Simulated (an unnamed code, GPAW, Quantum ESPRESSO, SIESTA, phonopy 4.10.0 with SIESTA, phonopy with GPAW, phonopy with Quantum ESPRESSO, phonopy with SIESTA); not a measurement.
# MgB2 (P6/mmm): frozen phonons in the unit cell, part 2 of 2

Wanted: relaxed cell and Γ modes of MgB2 (P6/mmm), from more than one program.

Quantum ESPRESSO 7.5; DFT PBE, scalar-relativistic, plane waves, JTH PAW pseudopotentials (first level; the others are named where they enter).

So far, highest optical zone-centre mode (no LO-TO term) (cm⁻¹): step 5 (force constants by phonopy, Quantum ESPRESSO PBE (own cell)) 686; step 8 (from forces to phonons, GPAW PBE (own cell)) 687.

### Step 11. Forces on displaced atoms, SIESTA PBE DZP

Strictly confined atomic orbitals (DZP) keep the basis small; forces then carry an error of the basis and a ripple from the real-space grid.

This step: DFT PBE, numerical atomic orbitals (DZP), PseudoDojo norm-conserving pseudopotentials converted to PSML (SIESTA 5.4.2).

Input file forces.py:

```python
import os
import numpy as np
from ase.io import read, write
from ase.units import Rydberg
from ase.calculators.siesta import Siesta
from ase.calculators.siesta.parameters import Species
from glob import glob

def calculator(label):
    return Siesta(label='siesta', directory=label, command='mpirun -n 2 siesta < PREFIX.fdf > PREFIX.out', xc='PBE', basis_set='DZP',
                  energy_shift=0.01 * Rydberg, mesh_cutoff=800 * Rydberg, spin='non-polarized', pseudo_path=os.path.abspath('pseudo'), symlink_pseudos=True,
                  species=[Species(symbol=e, basis_set='DZP', pseudopotential=e + '.psml') for e in ['Mg', 'B']],
                  fdf_arguments={'kgrid.MonkhorstPack': ['15 0 0 0.0', '0 15 0 0.0', '0 0 12 0.0'], 'SCF.DM.Tolerance': 1e-6, 'MaxSCFIterations': 200, 'SCF.MustConverge': True,
                                 'ElectronicTemperature': '0.1 eV', 'SCF.Mixer.Weight': 0.2, 'SCF.Mixer.History': 8, 'Diag.ParallelOverK': True,
                                 'Grid.CellSampling': ['0.5 0.5 0.0', '0.5 0.0 0.5', '0.0 0.5 0.5']})

forces = []
for name in sorted(glob('POSCAR-*')):
    atoms = read(name, format='vasp')
    atoms.calc = calculator(name.replace('POSCAR', 'disp'))
    forces.append(atoms.get_forces())
    print(name, 'energy', round(atoms.get_potential_energy(), 6), 'eV  largest force', round(float(abs(forces[-1]).max()), 5), 'eV/A', flush=True)
np.save('forces.npy', np.array(forces))
```

Input file POSCAR:

```
Mg B 
 1.0000000000000000
     3.0777227323292875    0.0000000000000000    0.0000000000000000
    -1.5388613911646438    2.6653860575682602    0.0000000000000000
     0.0000000000000000    0.0000000000000000    3.5393887999999993
 Mg  B  
   1   2
Direct
  0.0000000000000000  0.0000000000000000  0.0000000000000000
  0.3333333333333333  0.6666666666666666  0.5000000000000000
  0.6666666666666666  0.3333333333333333  0.5000000000000000
```

Input file displace.py:

```python
import phonopy
from phonopy.interface.calculator import read_crystal_structure, write_supercells_with_displacements

cell, info = read_crystal_structure('POSCAR', interface_mode='vasp')
ph = phonopy.Phonopy(cell, supercell_matrix=[1, 1, 1], primitive_matrix='P')
ph.generate_displacements(distance=0.02)
write_supercells_with_displacements('vasp', ph.supercell, ph.supercells_with_displacements)
ph.save('phonopy_disp.yaml')
print(len(ph.supercells_with_displacements), 'displaced supercells of', len(ph.supercell), 'atoms')
```

On the command line:

```console
$ python displace.py
$ python forces.py
```

Numbers from this step:

| Quantity | Value |
| --- | --- |
| net force left over, by displaced cell | 3.00e-4, 5.80e-4 eV/Å |

The largest force components lie between 0.12 and 0.17 eV/Å.

### Step 12. Force constants by phonopy, SIESTA PBE DZP

Input file phonons.py:

```python
import numpy as np
import phonopy

ph = phonopy.load('phonopy_disp.yaml', produce_fc=False, is_nac=False)
f = np.load('forces.npy')
ph.forces = f - f.mean(axis=1, keepdims=True)
ph.produce_force_constants()
ph.symmetrize_force_constants()
ph.run_qpoints([[0, 0, 0]])
print('THz', np.round(ph.qpoints.frequencies[0], 3))
ph.set_irreps([0, 0, 0], degeneracy_tolerance=0.05)
ph.show_irreps()
```

On the command line:

```console
$ python phonons.py
```

Numbers from this step:

| Quantity | Value |
| --- | --- |
| highest optical zone-centre mode (no LO-TO term) | 684.0 cm⁻¹ |
| lowest optical zone-centre mode | 348 cm⁻¹ |

No LO-TO term; unit eigenvectors of the mass-weighted matrix. Modes at Γ, with each element's share of the kinetic energy:

| mode | frequency (cm⁻¹) | Mg % | B % |
| --- | --- | --- | --- |
| 1 | 0.0 | 53 | 47 |
| 2 | 0.0 | 53 | 47 |
| 3 | 0.0 | 53 | 47 |
| 4 | 348.0 | 47 | 53 |
| 5 | 348.0 | 47 | 53 |
| 6 | 436.7 | 47 | 53 |
| 7 | 647.3 | 0 | 100 |
| 8 | 647.3 | 0 | 100 |
| 9 | 684.0 | 0 | 100 |

The highest optical mode goes from 685.8 cm⁻¹ in the first level to 684.0 cm⁻¹ in the same cell.

### Step 13. Side by side: Quantum ESPRESSO PBE JTH PAW 50 (own cell) and SIESTA PBE DZP

Modes are paired by rank here, not by symmetry.

The SIESTA run has an energy shift of 0.01 Ry.

Numbers from this step:

```
root-mean-square difference : 43.4 cm⁻¹
largest difference          : 72.68 cm⁻¹
```

Mode numbers are those of the first run; the acoustic modes at Γ are left out. Frequencies side by side, by row:

| q (reciprocal lattice) | mode | Quantum ESPRESSO PBE JTH PAW 50 (own cell) (cm⁻¹) | SIESTA PBE DZP (cm⁻¹) |
| --- | --- | --- | --- |
| 0 0 0 | 4 | 334.4 | 348 |
| 0 0 0 | 5 | 334.4 | 348 |
| 0 0 0 | 6 | 417.7 | 436.7 |
| 0 0 0 | 7 | 574.6 | 647.3 |
| 0 0 0 | 8 | 574.6 | 647.3 |
| 0 0 0 | 9 | 685.8 | 684 |

The largest difference on the solved modes is 72.7 cm⁻¹, 11 % of the first level's highest frequency, between 575 and 647 cm⁻¹ as paired by rank.

### Step 14. All levels side by side

Results are set side by side.

Optical modes at the zone centre, no LO-TO term. Levels:

| level | volume (Å³/atom) | highest (cm⁻¹) | median (cm⁻¹) | lowest optical (cm⁻¹) | imaginary modes |
| --- | --- | --- | --- | --- | --- |
| Quantum ESPRESSO PBE JTH PAW 50 (own cell) | 9.678 | 685.8 | 496.1 | 334.4 | 0 |
| GPAW PBE 650 (own cell) | 9.609 | 686.8 | 488.5 | 332.3 | 0 |
| SIESTA PBE DZP | 9.678 | 684 | 542 | 348 | 0 |

The highest mode spans 684.0 to 686.8 cm⁻¹ over the rows.

### Step 15. What came out

```yaml
space_group_after_relaxation: P6/mmm
highest_and_lowest_optical_mode_quantum_espresso_pbe_jth_paw_50_own_cell: 686 and 334 cm⁻¹
highest_and_lowest_optical_mode_gpaw_pbe_650_own_cell: 687 and 332 cm⁻¹
highest_and_lowest_optical_mode_siesta_pbe_dzp: 684 and 348 cm⁻¹
highest_optical_zone_centre_mode_no_lo_to_term_first_level: 685.8 cm⁻¹
```

In words: With Quantum ESPRESSO PBE the optical modes of MgB2 at the zone centre run from 334 to 686 cm⁻¹, so it is stable at Γ. In the first level's cell, SIESTA PBE DZP misses Quantum ESPRESSO PBE JTH PAW 50 by 6.3 % of its highest frequency (root mean square). Each in its own relaxed cell, GPAW PBE 650 misses Quantum ESPRESSO PBE JTH PAW 50 by 1.1 % of its highest frequency (root mean square). GPAW PBE 650 (own cell) and SIESTA PBE DZP stand 6.4 % apart by the same measure. Where modes are paired by rank, a crossing of modes can hide larger changes than these shares show. No phonons were obtained from SIESTA PBE SZP. No row of the table has an imaginary mode at the zone centre; other wavevectors were not solved. These are harmonic frequencies at zero temperature: anharmonic shifts and linewidths and thermal expansion are left out. In a metal the frequencies hang on the k mesh and the smearing, most of all near Kohn anomalies. The electrons are smeared by 0.1 eV in the forces, which acts like an electron temperature; in a metal or semimetal, modes can move by several per cent with it and with the k mesh.

[Host names and launcher messages were left out of these logs when they were recorded.]

[Logs are printed without paths, hosts, clocks, repeated set-up lines and the standing remarks that a program may print on its own settings, such as how far it seeks lower states.]

[Hosts, paths, dates, database ids (printed as entryN), source tags and the programs' standing remarks are cut or masked in the printed files.]
